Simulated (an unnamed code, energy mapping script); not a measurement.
# CrSBr: J from the energies of magnetic orders, part 2 of 3

Aim: the exchange couplings of CrSBr from the energies of a few collinear orders, and the ordering temperature that they give.

PBE with U = 3.5 eV on Cr d, ortho-atomic projectors; plane waves, U on orthogonalised atomic orbitals unless named otherwise, collinear spin, no spin–orbit coupling.

So far. Step 4 (Order 1: parallel, cell A of 12 atoms): The run ends ferromagnetic.

## 5. Order 2: compensated +−+−, cell A of 12 atoms

This order reverses 2 of the 2 neighbours at 3.54 Å, 2 of the 4 neighbours at 3.60 Å and 0 of the 2 neighbours at 4.75 Å, counted for an average magnetic atom.

Contents of input.yaml:

```yaml
crystal:
  lattice:
    - [0.0, 4.75547185, 0.0]
    - [7.08091228, 0.0, 0.0]
    - [-3.54045614, 0.0, -8.39404235]
  atoms:
    - { symbol: Cr, position: [0.0, 0.8106283, 0.1212566], spin: 3.0 }
    - { symbol: Cr, position: [0.0, 0.3106283, 0.1212566], spin: -3.0 }
    - { symbol: Cr, position: [0.5, 0.9393717, 0.8787434], spin: 3.0 }
    - { symbol: Cr, position: [0.5, 0.4393717, 0.8787434], spin: -3.0 }
    - { symbol: S, position: [0.5, 0.785249285, 0.07049857] }
    - { symbol: S, position: [0.5, 0.285249285, 0.07049857] }
    - { symbol: S, position: [0.0, 0.964750715, 0.92950143] }
    - { symbol: S, position: [0.0, 0.464750715, 0.92950143] }
    - { symbol: Br, position: [0.0, 0.66702107, 0.33404214] }
    - { symbol: Br, position: [0.0, 0.16702107, 0.33404214] }
    - { symbol: Br, position: [0.5, 0.08297893, 0.66595786] }
    - { symbol: Br, position: [0.5, 0.58297893, 0.66595786] }
magnetization:
  spin_polarized: true
kpoints:
  mp_grid: { grid: [6, 4, 4] }
hamiltonian:
  xc: pbe
  hubbard:
    sites:
      - { species: Cr, l: d, u_eff: 3.5 }
      - { site: 0, l: d, u_eff: 3.5, starting_ns: [{ spin: up, occupation_matrix: cr1_major }, { spin: down, occupation_matrix: cr1_minor }] }
      - { site: 1, l: d, u_eff: 3.5, starting_ns: [{ spin: up, occupation_matrix: cr1_minor }, { spin: down, occupation_matrix: cr1_major }] }
      - { site: 2, l: d, u_eff: 3.5, starting_ns: [{ spin: up, occupation_matrix: cr2_major }, { spin: down, occupation_matrix: cr2_minor }] }
      - { site: 3, l: d, u_eff: 3.5, starting_ns: [{ spin: up, occupation_matrix: cr2_minor }, { spin: down, occupation_matrix: cr2_major }] }
    projectors: ortho-atomic
    occupation_matrices:
      cr1_major:
        matrix:
          - [0.863, 0.0, 0.0, -0.213, 0.0]
          - [0.0, 0.536, 0.0, 0.0, 0.0]
          - [0.0, 0.0, 0.981, 0.0, 0.0]
          - [-0.213, 0.0, 0.0, 0.623, 0.0]
          - [0.0, 0.0, 0.0, 0.0, 0.988]
      cr1_minor:
        matrix:
          - [0.103, 0.0, 0.0, 0.078, 0.0]
          - [0.0, 0.256, 0.0, 0.0, 0.0]
          - [0.0, 0.0, 0.061, 0.0, 0.0]
          - [0.078, 0.0, 0.0, 0.203, 0.0]
          - [0.0, 0.0, 0.0, 0.0, 0.061]
      cr2_major:
        matrix:
          - [0.863, 0.0, 0.0, -0.213, 0.0]
          - [0.0, 0.536, 0.0, 0.0, 0.0]
          - [0.0, 0.0, 0.981, 0.0, 0.0]
          - [-0.213, 0.0, 0.0, 0.623, 0.0]
          - [0.0, 0.0, 0.0, 0.0, 0.988]
      cr2_minor:
        matrix:
          - [0.103, 0.0, 0.0, 0.078, 0.0]
          - [0.0, 0.256, 0.0, 0.0, 0.0]
          - [0.0, 0.0, 0.061, 0.0, 0.0]
          - [0.078, 0.0, 0.0, 0.203, 0.0]
          - [0.0, 0.0, 0.0, 0.0, 0.061]
scf:
  occupations: { method: fermi_dirac, width: 0.05 }
output:
  eigenvalues: true
  write_density: true
  write_potential: true
  elf: true
  volumetric_format: npy
```

On the command line:

```bash
$ dft run input.yaml --threads 4 --pin off --max-ram 14336MiB --backend cpu --events-out ev --progress --plain --runs-dir out
```

Numbers of over 12 decimals in the logs are rounded to 6 here.

Output:

```text
[...]
Crystal: 12 atoms, lattice volume = 282.653 Å³
Basis set: ecut = 420 eV, 5497 PW (Γ)
Bands: 72, of which v1, the nominal top of the filled ones, is band 54 counted from 1 (53 counted from 0)
Symmetry: 4 space group operations
[...]
k-points: 40 of 96
[...]
Starting moments: Σ|m| = 12 μB on 4 of 12 sites
Starting magnetic order: antiferromagnet; a translation exchanges its spin sublattices: spin-degenerate at every k-point
[...]
SCF iter   1: F=—  HF=-28263.234970 eV  |F-HF|=—  |Δ(HF+E_count)|=         —  Δρ=4.75e-2 (↑4.75e-2 ↓4.75e-2)  dr2=1.19e2  dr2_m=1.06e0  M=0.000 μB ∫|m|=15.241 μB  β_m=1.00  ethr=3.10e-3  ⟨swp⟩=8.8  Hψ=13852  notcnv=0  defer=51
[...]
SCF iter  20: F=-28252.783570 eV  HF=-28252.783570 eV  |F-HF|=1.09e-8  |Δ(HF+E_count)|=   2.14e-7  Δρ=2.15e-6 (↑2.15e-6 ↓2.15e-6)  dr2=4.04e-8  dr2_m=6.22e-9  M=0.000 μB ∫|m|=14.292 μB  ethr=9.26e-11  ⟨swp⟩=2.0  Hψ=8965  notcnv=0
SCF 1 converged in 20 iterations: F = -28252.783570 eV  dr2 = 4.04e-8
[...]
SCF converged after 20 iterations
Magnetization: 0.0000 μB (54.0000 up, 54.0000 down)
Absolute magnetization: 14.2787 μB (∫|ρ↑−ρ↓|, with the PAW one-centre terms)
[...]
Per-site moments (μB) at R_I (Å): [(2.875649, 0.986946), (-2.875649, 0.986946), (2.875649, 0.986946), (-2.875649, 0.986946), (-0.082500, 0.986946), (0.082500, 0.986946), (-0.082500, 0.986946), (0.082500, 0.986946), (0.00385025, 1.037335), (-0.00385025, 1.037335), (0.00385025, 1.037335), (-0.00385025, 1.037335)]
Free energy (F): -28252.783570 eV
[...]
Internal energy: -28252.783523 eV  (E = F + TS)
E sigma→0 (E₀):  -28252.783546 eV
Entropy (-TS):   -0.000047 eV (-0.004 meV/atom)
Fermi energy:    5.368652 eV
[...]
--- Specified on-site occupations, and those of the state reported ---
  electrons in the specified blocks: 18.7000 specified, 18.6734 found
[...]
--- Band table (eV; the first three rows and the last of 80) ---
  k-point 0 ↑: bands = [... 50 lower, 4.1767, 4.4283, 4.9459, 5.0051, 5.7910, 5.8569, 7.2348, 7.3151, ... 14 higher]
  k-point 1 ↑: bands = [... 50 lower, 4.2172, 4.3044, 4.9076, 4.9433, 5.7850, 5.8329, 7.2573, 7.3123, ... 14 higher]
  k-point 2 ↑: bands = [... 50 lower, 4.1400, 4.4442, 4.8563, 4.8677, 5.7794, 5.8126, 7.2941, 7.2949, ... 14 higher]
  k-point 39 ↓: bands = [... 50 lower, 4.1807, 4.1807, 4.2974, 4.2974, 6.7672, 6.7672, 8.0122, 8.0122, ... 14 higher]
Occupation matrices written to <dir>
```

Run time: 40 s. Hardware: 4 threads of Arm Neoverse V1, shared host; peak memory 1.8 GiB; 2.6 min of CPU time.

Spin moment in the sphere by atom:

```
atom  spin moment in the sphere (μB)
 Cr1                            2.88
 Cr2                           -2.88
 Cr3                            2.88
 Cr4                           -2.88
  S5                           -0.08
  S6                            0.08
  S7                           -0.08
  S8                            0.08
 Br9                            0.00
Br10                            0.00
Br11                            0.00
Br12                            0.00
```

The run ends antiferromagnetic, 58.90 meV a magnetic atom above the parallel order of its cell.

Spin density in the bc plane at fractional x = 0.000, with atoms of Cr and S and Br within 0.2 Å of it.

Ten even steps from '_' (-3.9 e/Å³) to '@' (3.9 e/Å³), each cell a mean:
```
++++++========++++++======++++++++======
++++++========++++++======++++++++======
==================++++++++++++++++++++==
================++++++++++++++++++++====
================++++++++++++++++++++====
==============++++++++++++++++++++======
==============++++++++++++++++++++======
======++====++++++++++++++==++++========
====++++++++++++++++++++================
++++++++++++====================++++++++
++++++++++++====================++++++++
++++++++++====================++++++++++
++++++++++====================++++++++++
++++++++====================++++++++++++
++++++++====================++++++++++++
====++++============++++====++++++++++++
======++++++++======++++++========++++++
======++++++========++++++======++++++++
++====++==============++++==++++++++++++
++++========----========++++++++****++++
++++======::__..========++++++##@@%%++++
++========....--======++++++++%%%%**++++
++++======--============++++++**++++++++
++++++==========++++======++++++++++====
```
Columns run along b (7.1 Å), rows up along c (9.1 Å). Atoms in or near the plane, at fractional coordinates: Cr at (0.81, 0.12), Cr at (0.31, 0.12), S at (0.96, 0.93), S at (0.46, 0.93), Br at (0.67, 0.33), Br at (0.17, 0.33).

ELF in the bc plane at fractional x = 0.000, with atoms of Cr and S and Br within 0.2 Å of it. It is the smooth field of the valence electrons, not physical close to the nuclei.

Values, 13 rows by 16 columns, each cell a mean:
```
0.44 0.85 0.64 0.18 0.32 0.76 0.73 0.25 0.44 0.85 0.64 0.18 0.32 0.76 0.73 0.25
0.74 0.67 0.25 0.09 0.51 0.80 0.70 0.55 0.74 0.67 0.25 0.09 0.51 0.80 0.70 0.55
0.47 0.15 0.02 0.06 0.40 0.70 0.78 0.72 0.47 0.15 0.02 0.06 0.40 0.70 0.78 0.72
0.03 0.01 0.01 0.01 0.08 0.19 0.21 0.11 0.03 0.01 0.01 0.01 0.08 0.19 0.21 0.11
0.00 0.00 0.00 0.00 0.00 0.00 0.00 0.00 0.00 0.00 0.00 0.00 0.00 0.00 0.00 0.00
0.00 0.01 0.03 0.08 0.13 0.10 0.03 0.01 0.00 0.01 0.03 0.08 0.13 0.10 0.03 0.01
0.03 0.23 0.52 0.70 0.73 0.59 0.27 0.03 0.03 0.23 0.52 0.70 0.73 0.59 0.27 0.03
0.36 0.75 0.75 0.66 0.83 0.78 0.36 0.06 0.36 0.75 0.75 0.66 0.83 0.78 0.36 0.06
0.76 0.62 0.08 0.11 0.74 0.68 0.21 0.26 0.76 0.62 0.08 0.11 0.74 0.68 0.21 0.26
0.82 0.74 0.56 0.74 0.63 0.28 0.14 0.37 0.82 0.74 0.56 0.74 0.63 0.28 0.14 0.37
0.40 0.50 0.46 0.30 0.39 0.66 0.48 0.16 0.40 0.50 0.46 0.30 0.39 0.66 0.48 0.16
0.31 0.30 0.17 0.40 0.86 0.84 0.50 0.23 0.31 0.30 0.17 0.40 0.86 0.84 0.50 0.23
0.79 0.82 0.50 0.21 0.38 0.33 0.56 0.78 0.79 0.82 0.50 0.21 0.38 0.33 0.56 0.78
```
Columns run along b (7.1 Å), rows up along c (9.1 Å). Atoms in or near the plane, at fractional coordinates: Cr at (0.81, 0.12), Cr at (0.31, 0.12), S at (0.96, 0.93), S at (0.46, 0.93), Br at (0.67, 0.33), Br at (0.17, 0.33).

## 6. Order 3: uncompensated +++−, cell A of 12 atoms

This order reverses 1 of the 2 neighbours at 3.54 Å, 2 of the 4 neighbours at 3.60 Å and 0 of the 2 neighbours at 4.75 Å, counted for an average magnetic atom.

Edit input.yaml of step 5 so:

```diff
@@ -7,3 +7,3 @@
     - { symbol: Cr, position: [0.0, 0.8106283, 0.1212566], spin: 3.0 }
-    - { symbol: Cr, position: [0.0, 0.3106283, 0.1212566], spin: -3.0 }
+    - { symbol: Cr, position: [0.0, 0.3106283, 0.1212566], spin: 3.0 }
     - { symbol: Cr, position: [0.5, 0.9393717, 0.8787434], spin: 3.0 }
@@ -28,3 +28,3 @@
       - { site: 0, l: d, u_eff: 3.5, starting_ns: [{ spin: up, occupation_matrix: cr1_major }, { spin: down, occupation_matrix: cr1_minor }] }
-      - { site: 1, l: d, u_eff: 3.5, starting_ns: [{ spin: up, occupation_matrix: cr1_minor }, { spin: down, occupation_matrix: cr1_major }] }
+      - { site: 1, l: d, u_eff: 3.5, starting_ns: [{ spin: up, occupation_matrix: cr1_major }, { spin: down, occupation_matrix: cr1_minor }] }
       - { site: 2, l: d, u_eff: 3.5, starting_ns: [{ spin: up, occupation_matrix: cr2_major }, { spin: down, occupation_matrix: cr2_minor }] }
@@ -65,5 +65 @@
   eigenvalues: true
-  write_density: true
-  write_potential: true
-  elf: true
-  volumetric_format: npy
```

Output:

```text
[...]
Crystal: 12 atoms, lattice volume = 282.653 Å³
Basis set: ecut = 420 eV, 5497 PW (Γ)
Bands: 72, of which v1, the nominal top of the filled ones, is band 54 counted from 1 (53 counted from 0)
Symmetry: 4 space group operations
[...]
k-points: 28 of 96 (time reversal used)
[...]
Starting moments: Σ|m| = 12 μB on 4 of 12 sites
[...]
k-point 0 ↑: bands = [... 50 lower, 3.7666, 4.1187, 4.3602, 4.4498, 4.4870, 4.9491, 5.0975, 5.8032, ... 14 higher]
  k-point 1 ↑: bands = [... 50 lower, 3.7064, 4.1143, 4.2524, 4.4261, 4.5429, 4.9054, 5.0397, 5.7746, ... 14 higher]
  k-point 2 ↑: bands = [... 50 lower, 3.6657, 3.9987, 4.1098, 4.4338, 4.6763, 4.8603, 4.9476, 5.7525, ... 14 higher]
  k-point 27 ↓: bands = [... 50 lower, 4.2468, 6.7083, 7.9902, 8.5002, 8.5090, 8.6234, 8.7539, 8.7588, ... 14 higher]
Occupation matrices written to <dir>
[key lines of the parts left out:]
SCF converged after 20 iterations
Magnetization: 6.0000 μB (57.0000 up, 51.0000 down)
Free energy (F): -28252.840451 eV
Fermi energy:    5.390756 eV
```

Wall time 58 s (4 threads); peak memory 1.3 GiB; 3.8 min of CPU time.

The run ends ferrimagnetic, 44.69 meV a magnetic atom above the parallel order of its cell.

## 7. Parallel start in cell B (6 atoms)

A new cell needs its own zero of energy.

Contents of input.yaml:

```yaml
crystal:
  lattice:
    - [3.54045614, 0.0, 0.0]
    - [0.0, 4.75547185, 0.0]
    - [0.0, 0.0, 8.39404235]
  atoms:
    - { symbol: Cr, position: [0.5, 0.0, 0.8787434], spin: 3.0 }
    - { symbol: Cr, position: [0.0, 0.5, 0.1212566], spin: 3.0 }
    - { symbol: S, position: [0.5, 0.5, 0.92950143] }
    - { symbol: S, position: [0.0, 0.0, 0.07049857] }
    - { symbol: Br, position: [0.0, 0.0, 0.66595786] }
    - { symbol: Br, position: [0.5, 0.5, 0.33404214] }
magnetization:
  spin_polarized: true
kpoints:
  mp_grid: { grid: [7, 6, 3] }
hamiltonian:
  xc: pbe
  hubbard:
    sites:
      - { species: Cr, l: d, u_eff: 3.5 }
      - { site: 0, l: d, u_eff: 3.5, starting_ns: [{ spin: up, occupation_matrix: cr1_major }, { spin: down, occupation_matrix: cr1_minor }] }
      - { site: 1, l: d, u_eff: 3.5, starting_ns: [{ spin: up, occupation_matrix: cr2_major }, { spin: down, occupation_matrix: cr2_minor }] }
    projectors: ortho-atomic
    occupation_matrices:
      cr1_major:
        matrix:
          - [0.863, 0.0, 0.0, -0.213, 0.0]
          - [0.0, 0.536, 0.0, 0.0, 0.0]
          - [0.0, 0.0, 0.981, 0.0, 0.0]
          - [-0.213, 0.0, 0.0, 0.623, 0.0]
          - [0.0, 0.0, 0.0, 0.0, 0.988]
      cr1_minor:
        matrix:
          - [0.103, 0.0, 0.0, 0.078, 0.0]
          - [0.0, 0.256, 0.0, 0.0, 0.0]
          - [0.0, 0.0, 0.061, 0.0, 0.0]
          - [0.078, 0.0, 0.0, 0.203, 0.0]
          - [0.0, 0.0, 0.0, 0.0, 0.061]
      cr2_major:
        matrix:
          - [0.863, 0.0, 0.0, -0.213, 0.0]
          - [0.0, 0.536, 0.0, 0.0, 0.0]
          - [0.0, 0.0, 0.981, 0.0, 0.0]
          - [-0.213, 0.0, 0.0, 0.623, 0.0]
          - [0.0, 0.0, 0.0, 0.0, 0.988]
      cr2_minor:
        matrix:
          - [0.103, 0.0, 0.0, 0.078, 0.0]
          - [0.0, 0.256, 0.0, 0.0, 0.0]
          - [0.0, 0.0, 0.061, 0.0, 0.0]
          - [0.078, 0.0, 0.0, 0.203, 0.0]
          - [0.0, 0.0, 0.0, 0.0, 0.061]
scf:
  occupations: { method: fermi_dirac, width: 0.05 }
output:
  eigenvalues: true
```

Output:

```text
[...]
Crystal: 6 atoms, lattice volume = 141.327 Å³
Basis set: ecut = 420 eV, 2721 PW (Γ)
Bands: 36, of which v1, the nominal top of the filled ones, is band 27 counted from 1 (26 counted from 0)
Symmetry: 8 space group operations
[...]
k-points: 32 of 126
[...]
Starting moments: Σ|m| = 6 μB on 2 of 6 sites
[...]
k-point 0 ↑: bands = [... 23 lower, 2.9497, 3.4826, 3.7810, 4.4418, 4.6360, 4.9438, 5.1444, 5.8651, ... 5 higher]
  k-point 1 ↑: bands = [... 23 lower, 3.2094, 3.5490, 3.6393, 4.1547, 4.8230, 4.8676, 5.0601, 5.7440, ... 5 higher]
  k-point 2 ↑: bands = [... 23 lower, 2.9716, 3.5462, 3.6402, 4.2749, 4.4346, 4.6496, 4.9035, 6.2529, ... 5 higher]
  k-point 31 ↓: bands = [... 23 lower, 3.8673, 8.5271, 8.5271, 8.9742, 8.9742, 9.1753, 9.1753, 9.5599, ... 5 higher]
Occupation matrices written to <dir>
[key lines of the parts left out:]
SCF converged after 18 iterations
Magnetization: 6.0000 μB (30.0000 up, 24.0000 down)
Free energy (F): -14126.509395 eV
Fermi energy:    5.401640 eV
```

Run time: 11 s. Hardware: 4 threads; peak memory 0.65 GiB.

The run ends ferromagnetic. For each magnetic atom its energy differs from the parallel run of the first cell by 0.12 meV, an error that one common reference would have brought in.

## 8. Order 5: compensated +−, cell B of 6 atoms

This order reverses 0 of the 2 neighbours at 3.54 Å, 4 of the 4 neighbours at 3.60 Å and 0 of the 2 neighbours at 4.75 Å, counted for an average magnetic atom.

Edit input.yaml of step 7 so:

```diff
@@ -7,3 +7,3 @@
     - { symbol: Cr, position: [0.5, 0.0, 0.8787434], spin: 3.0 }
-    - { symbol: Cr, position: [0.0, 0.5, 0.1212566], spin: 3.0 }
+    - { symbol: Cr, position: [0.0, 0.5, 0.1212566], spin: -3.0 }
     - { symbol: S, position: [0.5, 0.5, 0.92950143] }
@@ -22,3 +22,3 @@
       - { site: 0, l: d, u_eff: 3.5, starting_ns: [{ spin: up, occupation_matrix: cr1_major }, { spin: down, occupation_matrix: cr1_minor }] }
-      - { site: 1, l: d, u_eff: 3.5, starting_ns: [{ spin: up, occupation_matrix: cr2_major }, { spin: down, occupation_matrix: cr2_minor }] }
+      - { site: 1, l: d, u_eff: 3.5, starting_ns: [{ spin: up, occupation_matrix: cr2_minor }, { spin: down, occupation_matrix: cr2_major }] }
     projectors: ortho-atomic
```

Output:

```text
[...]
Crystal: 6 atoms, lattice volume = 141.327 Å³
Basis set: ecut = 420 eV, 2721 PW (Γ)
Bands: 36, of which v1, the nominal top of the filled ones, is band 27 counted from 1 (26 counted from 0)
Symmetry: 4 space group operations
[...]
k-points: 32 of 126 (time reversal used)
[...]
Starting moments: Σ|m| = 6 μB on 2 of 6 sites
[...]
k-point 0 ↑: bands = [... 23 lower, 4.1870, 4.4746, 4.9601, 5.0559, 5.8128, 7.3879, 8.1111, 8.2758, ... 5 higher]
  k-point 1 ↑: bands = [... 23 lower, 4.1188, 4.3504, 4.9057, 4.9634, 5.7970, 7.4035, 8.0961, 8.3525, ... 5 higher]
  k-point 2 ↑: bands = [... 23 lower, 4.0041, 4.3585, 4.5188, 4.8717, 6.5706, 7.3046, 8.1349, 8.5042, ... 5 higher]
  k-point 31 ↓: bands = [... 23 lower, 3.5093, 3.7559, 3.8069, 4.1216, 6.9425, 7.8325, 8.9398, 9.0490, ... 5 higher]
Occupation matrices written to <dir>
[key lines of the parts left out:]
SCF converged after 21 iterations
Magnetization: 0.0000 μB (27.0000 up, 27.0000 down)
Free energy (F): -14126.387127 eV
Fermi energy:    5.385531 eV
```

Wall time 20 s (4 threads); peak memory 0.6 GiB; 77 s of CPU time.

The run ends antiferromagnetic, 61.12 meV a magnetic atom above the parallel order of its cell.

(Continued in part 3 of 3.)

[Logs and program files are shortened in this print: banners, set-up blocks, solver, clock and traceback lines can be left out without a mark of their own.]

[Logs are printed without paths, hosts, clocks, repeated set-up lines and the standing remarks that a program may print on its own settings, such as how far it seeks lower states.]

[Hosts, paths, dates, database ids (printed as entryN), source tags and the programs' standing remarks are cut or masked in the printed files.]

[Where a cell is said to come from a database of computed structures, the database is the Materials Project.]
